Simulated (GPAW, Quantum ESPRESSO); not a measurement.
# O K-edge XANES of SrCrO3 (Pm-3m)

What does one-electron theory with a core hole give for the O K edge of SrCrO3 (Pm-3m)?

Main program and level: GPAW 26.7.0; X-ray absorption from dipole matrix elements to empty bands, plane-wave PAW LDA+U.

## (1) The starting structure

It takes space group Pm-3m (No. 221, cubic). Conventional cell: a = 3.893 Å, b = 3.893 Å, c = 3.893 Å, α = 90.00°, β = 90.00°, γ = 90.00°. Nearest to Sr lie 12 O at 2.75 Å. Cr has 6 O at 1.95 Å nearest. Nearest to O lie 2 Cr at 1.95 Å and 4 Sr at 2.75 Å. Farther neighbours and most contacts between anions are not listed.

Coordinates:

```
Sr Cr O
1.0
     3.89320    3.89320    0.00000
     0.00000    3.89320    3.89320
     3.89320    0.00000    3.89320
Sr Cr O
2 2 6
Direct
  0.25000 0.25000 0.25000
  0.75000 0.75000 0.75000
  0.00000 0.00000 0.00000
  0.50000 0.50000 0.50000
  0.75000 0.25000 0.25000
  0.25000 0.75000 0.75000
  0.25000 0.25000 0.75000
  0.75000 0.75000 0.25000
  0.25000 0.75000 0.25000
  0.75000 0.25000 0.75000
```

## (2) Ground state of the crystal

The ground state comes first: it tells whether the system has a gap, which decides how the excited electron is treated.

scf.py reads:

```python
import numpy as np
from ase import Atoms
from ase.parallel import parprint, paropen
from gpaw import GPAW, PW, FermiDirac, Mixer, MixerDif, setup_paths
from gpaw.test import gen
setup_paths.insert(0, '.')
gen('O', name='nch1s', xcname='LDA', corehole=(1, 0, 0), write_xml=True)
from gpaw.mpi import world
world.barrier()

atoms = Atoms('Sr2Cr2O6',
    cell=[[3.893204, 3.893204, 0],
     [0, 3.893204, 3.893204],
     [3.893204, 0, 3.893204]],
    scaled_positions=[[0.25, 0.25, 0.25],
     [0.75, 0.75, 0.75],
     [0, 0, 0],
     [0.5, 0.5, 0.5],
     [0.75, 0.25, 0.25],
     [0.25, 0.75, 0.75],
     [0.25, 0.25, 0.75],
     [0.75, 0.75, 0.25],
     [0.25, 0.75, 0.25],
     [0.75, 0.25, 0.75]],
    magmoms=[0.0, 0.0, 3.0, -3.0, 0.0, 0.0, 0.0, 0.0, 0.0, 0.0],
    pbc=True)
atoms.calc = calc = GPAW(legacy_gpaw=True, mode=PW(500), xc='LDA', setups={'Cr': ':d,3.7', 4: 'nch1s'},
    kpts={'size': (5, 5, 5), 'gamma': True}, occupations=FermiDirac(0.05),
    charge=0, mixer=MixerDif(0.05, 8, 50), maxiter=150,
    convergence={'density': 0.0001}, txt='scf.txt')
energy = atoms.get_potential_energy() + calc.get_reference_energy()
ef = calc.get_fermi_level()
out = dict(energy=energy, fermi=ef, forces=atoms.get_forces().tolist(), magmoms=atoms.get_magnetic_moments().tolist())
parprint(f'all-electron energy {energy:.4f} eV, Fermi level {ef:.4f} eV')
ev = np.array([[calc.get_eigenvalues(k, s) for k in range(len(calc.get_ibz_k_points()))] for s in range(calc.get_number_of_spins())])
out['homo'], out['lumo'], out['counts'] = ev[ev < ef].max(), ev[ev > ef].min(), sorted(set((ev < ef).sum((0, 2)).tolist()))
out['filled'] = (ev[:, 0] < ef).sum(1).tolist()
import json
with paropen('out.json', 'w') as f:
    json.dump(out, f)
```

Run with:

```bash
> OMP_NUM_THREADS=1 mpirun -n 4 gpaw python scf.py
```

Numbers of over 12 decimals in the logs are rounded to 6 here.

Log:

```text
Input parameters:
  convergence: {density: 0.0001}
  kpts: {gamma: True,
         size: (5, 5, 5)}
  maxiter: 150
  mixer: {backend: pulay,
          beta: 0.05,
          method: difference,
          nmaxold: 8,
          weight: 50}
  mode: {ecut: 500.0,
         name: pw}
  occupations: {fixmagmom: False,
                name: fermi-dirac,
                width: 0.05}
  setups: {4: nch1s,
           Cr: :d,3.7}

Initialize ...

[... PAW data sets ...]

Reference energy: -242014.285261  # eV

Spin-polarized calculation.
Initial magnetic moment: 0.000000

[... convergence settings ...]
Symmetries present (total): 8
  [... symmetry matrices ...]

125 k-points: 5 x 5 x 5 Monkhorst-Pack grid
18 k-points in the irreducible part of the Brillouin zone
       k-points in crystal coordinates                weights
   0:     0.00000000    0.00000000    0.00000000          1/125
   1:     0.00000000    0.20000000    0.20000000          2/125
   2:     0.00000000    0.40000000    0.40000000          2/125
   3:     0.20000000   -0.40000000   -0.40000000          4/125
   4:     0.20000000    0.20000000    0.00000000          4/125
   5:     0.20000000    0.20000000    0.20000000          8/125
   6:     0.20000000    0.40000000   -0.40000000          8/125
   7:     0.20000000    0.40000000    0.20000000          8/125
   8:     0.20000000    0.40000000    0.40000000          8/125
   9:     0.40000000   -0.20000000   -0.40000000          8/125
          ...
  17:     0.40000000    0.40000000    0.40000000          8/125

Wave functions: Plane wave expansion
  Cutoff energy: 500.000 eV
  Number of coefficients (min, max): 2965, 3008
  Pulay-stress correction: 0.000000 eV/Ang^3 (de/decut=0.000000)
  Using FFTW library
  Wavefunction extrapolation:
    Improved wavefunction reuse through dual PAW basis

Occupation numbers: Fermi-Dirac:
  width: 0.0500  # eV

Eigensolver
   Davidson(niter=2)

Densities:
  Coarse grid: 30*30*30 grid
  Fine grid: 60*60*60 grid
  Total Charge: 0.000000

Density mixing:
  Method: difference
  Backend: pulay
  Linear mixing parameter: 0.05
  old densities: 8
  Width of damping distribution: 1.1
  Damping of long wavelength oscillations: 50

[... Hamiltonian set-up ...]
Number of atoms: 10
Number of atomic orbitals: 52
Number of bands in calculation: 45
Number of valence electrons: 68
Bands to converge: occupied

... initialized

Initializing position-dependent things.

Density initialized from atomic densities
Creating initial wave functions:
  45 bands from LCAO basis set

                         Sr
                   O
                    O
              O    Cr   O
                  O

                   O
             Sr

       Cr

Atomic positions and initial magnetic moments

Positions:
   0 Sr     1.946602    1.946602    1.946602    ( 0.0000,  0.0000,  0.0000)
   1 Sr     5.839806    5.839806    5.839806    ( 0.0000,  0.0000,  0.0000)
   2 Cr     0.000000    0.000000    0.000000    ( 0.0000,  0.0000,  3.0000)
   3 Cr     3.893204    3.893204    3.893204    ( 0.0000,  0.0000, -3.0000)
   4 O      3.893204    3.893204    1.946602    ( 0.0000,  0.0000,  0.0000)
   5 O      3.893204    3.893204    5.839806    ( 0.0000,  0.0000,  0.0000)
   6 O      3.893204    1.946602    3.893204    ( 0.0000,  0.0000,  0.0000)
   7 O      3.893204    5.839806    3.893204    ( 0.0000,  0.0000,  0.0000)
   8 O      1.946602    3.893204    3.893204    ( 0.0000,  0.0000,  0.0000)
   9 O      5.839806    3.893204    3.893204    ( 0.0000,  0.0000,  0.0000)

Unit cell:
           periodic     x           y           z      points  spacing
  1. axis:    yes    3.893204    3.893204    0.000000    30     0.1498
  2. axis:    yes    0.000000    3.893204    3.893204    30     0.1498
  3. axis:    yes    3.893204    0.000000    3.893204    30     0.1498

  Lengths:   5.505822   5.505822   5.505822
  Angles:   60.000000  60.000000  60.000000

Effective grid spacing dv^(1/3) = 0.1635

iter:   1   -81.245774                   +0.0000
iter:   2   -79.941681   -0.86  -0.98    +0.0000
iter:   3   -77.209362   -0.79  -1.05    -0.0000
iter:   4   -77.415359   -1.88  -1.40    -0.0000
iter:   5   -78.633542   -1.33  -1.41    +0.0000
iter:   6   -79.224296   -2.01  -1.44    +0.0000
iter:   7   -80.756679   -0.98  -1.42    +0.0000
iter:   8   -80.276778   -0.67  -1.23    +0.0000
[...]
iter:  23   -77.046205c  -3.14  -2.35    +0.0049
iter:  24   -77.109968   -2.81  -2.64    +0.0022
iter:  25   -77.064918   -2.63  -2.21    +0.0116
iter:  26   -77.055500   -3.99  -2.49    +0.0129
iter:  27   -77.049349c  -4.05  -2.63    +0.0137
iter:  28   -77.050983c  -4.74  -3.03    +0.0154
iter:  29   -77.052761c  -5.23  -3.01    +0.0242
iter:  30   -77.053239c  -5.20  -3.03    +0.0229
iter:  31   -77.053035c  -4.78  -3.14    +0.0192
iter:  32   -77.049753c  -4.42  -3.31    -0.0023
[...]
iter:  42   -77.053480c  -6.01  -3.69    +0.0095
iter:  43   -77.053469c  -6.49  -3.87    +0.0114
iter:  44   -77.053492c  -6.39  -3.92    +0.0143
iter:  45   -77.053444c  -6.40  -4.13c   +0.0134
iter:  46   -77.053482c  -6.54  -4.03c   +0.0139
iter:  47   -77.053465c  -7.30  -4.40c   +0.0138
iter:  48   -77.053468c  -7.51c -4.46c   +0.0139

Converged after 48 iterations.

Dipole moment: (0.000000, 0.000000, -0.000000) |e|*Ang

Total magnetic moment: (0.000000, 0.000000, 0.013924)
Local magnetic moments:
   0 Sr ( 0.000000,  0.000000, -0.000021)
   1 Sr ( 0.000000,  0.000000, -0.000021)
   2 Cr ( 0.000000,  0.000000,  2.529689)
   3 Cr ( 0.000000,  0.000000, -2.528640)
   4 O  ( 0.000000,  0.000000,  0.001127)
   5 O  ( 0.000000,  0.000000,  0.001127)
   6 O  ( 0.000000,  0.000000,  0.001372)
   7 O  ( 0.000000,  0.000000,  0.001372)
   8 O  ( 0.000000,  0.000000,  0.001372)
   9 O  ( 0.000000,  0.000000,  0.001372)

Energy contributions relative to reference atoms: (reference = -242014.285261)

Kinetic:         +2.603202
Potential:      -12.620433
External:        +0.000000
XC:             -66.959003
Entropy (-ST):   -0.105761
Local:           -0.024354
SIC:             +0.000000
--------------------------
Free energy:    -77.106349
Extrapolated:   -77.053468

Spin contamination: 2.829425 electrons
Showing only first 2 kpts
                      Up                     Down
 Kpt  Band  Eigenvalues  Occupancy  Eigenvalues  Occupancy
  0    32      5.78848    0.03172      5.79201    0.02963
  0    33      5.78849    0.03172      5.79201    0.02962
  0    34      5.79079    0.03034      5.79511    0.02789
  0    35      8.75838    0.00000      8.75626    0.00000

  1    32      5.56766    0.73065      5.56965    0.72277
  1    33      5.56767    0.73063      5.56965    0.72274
  1    34      5.75168    0.06402      5.75597    0.05906
  1    35      8.76651    0.00000      8.76416    0.00000

Fermi level: 5.61756

No gap
No difference between direct/indirect transitions

Forces in eV/Ang:
  0 Sr    0.00000    0.00000    0.00000
  1 Sr   -0.00000    0.00000    0.00000
  2 Cr    0.00000    0.00000    0.00000
  3 Cr    0.00000    0.00000   -0.00000
  4 O    -0.00000    0.00000    0.00244
  5 O     0.00000    0.00000   -0.00244
  6 O    -0.00000    0.00330   -0.00000
  7 O    -0.00000   -0.00330   -0.00000
  8 O     0.00330   -0.00000   -0.00000
  9 O    -0.00330   -0.00000   -0.00000
Scalar-relativistic atomic LDA calculation for O (Oxygen, Z=8)
Core hole in 1s state (1s occupation: 2.0)
300 radial gridpoints.
|------------------------------------------------|
|------------------------------------------------|
[... the atom generator's iteration count ...]

Energy contributions:
-------------------------
Kinetic:      +74.266897
XC:            -7.772280
Potential:   -141.018865
-------------------------
Total:        -74.524248

state      eigenvalue         ekin         rmax
-----------------------------------------------
1s^2.0 :   -18.772897    28.821965        0.130
2s^2.0 :    -0.872866     3.204810        0.874
2p^4.0 :    -0.337925     2.553337        0.813
-----------------------------------------------
(units: Bohr and Hartree)

Generating PAW setup
Kinetic energy of the core from tauc = 57.689706
Cutoffs:
rc(s)=1.300
rc(p)=1.130
rc(d)=1.170
rc(vbar)=1.300
rc(comp)=1.260
rc(nct)=1.300

Kinetic energy of the core states: 57.643930
Charge: 0.0
Core electrons: 2.0
Valence electrons: 6.0
Pseudo-core charge: 0.000776
Shape function alpha=6.299
Pseudo-electron charge 5.666261
state    eigenvalue         norm
--------------------------------
2s(2) :    -0.872866     1.079797
*s    :     0.127134
2p(4) :    -0.337925     0.876472
*p    :     0.662075
*d    :     0.000000
--------------------------------

Diagonalizing with gridspacing h=0.050

state   all-electron     PAW
-------------------------------
2s:      -0.872866    -0.873954
2p:      -0.337925    -0.341740
*d:                    0.050276
*f:                    0.077289
-------------------------------
all-electron energy -242091.3387 eV, Fermi level 5.6176 eV
```

It took 2.1 min on 4 MPI ranks of Arm Neoverse V1, shared host; peak memory 0.36 GiB; 8.3 min of CPU time.

The mesh shows no gap, so the system is treated as a metal and the core electron is put at the Fermi level (neutral cell).

Site moments (μB): 0.00, 0.00, 2.53, -2.53, 0.00, 0.00, 0.00, 0.00, 0.00, 0.00.

## (3) Cell without a hole, the energy reference

The photon energy needs a difference of total energies, so the cell and mesh of the coming hole run are first run without a hole.

scf.py: that of step 2 with these lines changed.

```diff
@@ -27,3 +27,3 @@
 atoms.calc = calc = GPAW(legacy_gpaw=True, mode=PW(500), xc='LDA', setups={'Cr': ':d,3.7', 4: 'nch1s'},
-    kpts={'size': (5, 5, 5), 'gamma': True}, occupations=FermiDirac(0.05),
+    kpts={'size': (4, 4, 4), 'gamma': True}, occupations=FermiDirac(0.1),
     charge=0, mixer=MixerDif(0.05, 8, 50), maxiter=150,
```

Log:

```text
Input parameters:
  convergence: {density: 0.0001}
  kpts: {gamma: True,
         size: (4, 4, 4)}
  maxiter: 150
  mixer: {backend: pulay,
          beta: 0.05,
          method: difference,
          nmaxold: 8,
          weight: 50}
  mode: {ecut: 500.0,
         name: pw}
  occupations: {fixmagmom: False,
                name: fermi-dirac,
                width: 0.1}
  setups: {4: nch1s,
           Cr: :d,3.7}

[...]
2s(2) :    -0.872866     1.079797
*s    :     0.127134
2p(4) :    -0.337925     0.876472
*p    :     0.662075
*d    :     0.000000
--------------------------------

Diagonalizing with gridspacing h=0.050

state   all-electron     PAW
-------------------------------
2s:      -0.872866    -0.873954
2p:      -0.337925    -0.341740
*d:                    0.050276
*f:                    0.077289
-------------------------------
all-electron energy -242091.3984 eV, Fermi level 5.6509 eV
[key lines of the parts left out:]
Converged after 41 iterations.
Dipole moment: (-0.000000, 0.000000, -0.000000) |e|*Ang
Free energy:    -77.267701
Fermi level: 5.65086
```

It took 90 s on 4 MPI ranks; peak memory 0.36 GiB; 6 min of CPU time.

Reference energy: -242091.398 eV with the cores included.

(Part 1 of 2 ends here.)

[Banner, clock and machine lines of the logs are left out without a mark of their own.]

[Logs are printed without paths, hosts, clocks, repeated set-up lines and the standing remarks that a program may print on its own settings, such as how far it seeks lower states.]

[Hosts, paths, dates, database ids (printed as entryN), source tags and the programs' standing remarks are cut or masked in the printed files.]

[Lists of maxima count a maximum above −3 eV only where it reaches 4 % of the highest in the window and stands out from its surroundings by 2 % of it (1.5 % where it reaches 55 %); shoulders and weaker maxima are passed over, and of the rest the first, up to two pre-edge ones and the few strongest are named.]

[This study's Quantum ESPRESSO runs used version 7.5.]
